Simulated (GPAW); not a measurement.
An input for GPAW 26.7.0 (WS2 (Tungstenite)):

```python
import json
import numpy as np
from gpaw.mpi import world
from gpaw.response.g0w0 import G0W0

gw = G0W0('full.gpw',
    filename='gw',
    kpts=[0, 4, 8],
    bands=(24, 28),
    ecut=100,
    nbands=248,
    integrate_gamma='WS',
    ppa=True)
gw.calculate()
res = {mode: {k: v for k, v in r.items() if k != 'sigma_eskwn'}
       for mode, r in gw.all_results.items()}

if world.rank == 0:
    with open('result.json', 'w') as f:
        json.dump(res, f, default=lambda x: x.tolist())
```

The database entry behind the starting cell differs from later determinations by our own check (an axis about 1.4 % long against later determinations), so it need not match the best structure at ambient conditions.

```sh
mpirun -n 4 gpaw python run.py
```

The stored states that it reads are on a 6×6×2 mesh. The structure is hexagonal, space group P6_3/mmc (No. 194). Conventional cell: a = 3.180 Å, b = 3.180 Å, c = 12.500 Å, α = 90.00°, β = 90.00°, γ = 120.00°. Nearest to W lie 6 S at 2.41 Å. Nearest to S lie 3 W at 2.41 Å. Farther neighbours and most contacts between anions are not listed.

Q: How long will it take on 4 MPI ranks of Arm Neoverse V2, shared host, and how much memory?

It took 4.5 min; on shared hardware allow 2.3 min to 9 min. Peak host memory was 1.8 GiB.

The screening grows as filled bands × empty bands × pairs of k points, times the square of the screening basis for the matrix.

[Paths, hosts, dates, memory and timing lines, banners, echoed tables and standing remarks are left out of the program output.]

[Logs are printed without paths, hosts, clocks, repeated set-up lines and the standing remarks that a program may print on its own settings, such as how far it seeks lower states.]

[Runs of the session that timed out or met a known fault of the program may be left out.]

[Hosts, paths, dates, database ids (printed as entryN), source tags and the programs' standing remarks are cut or masked in the printed files.]
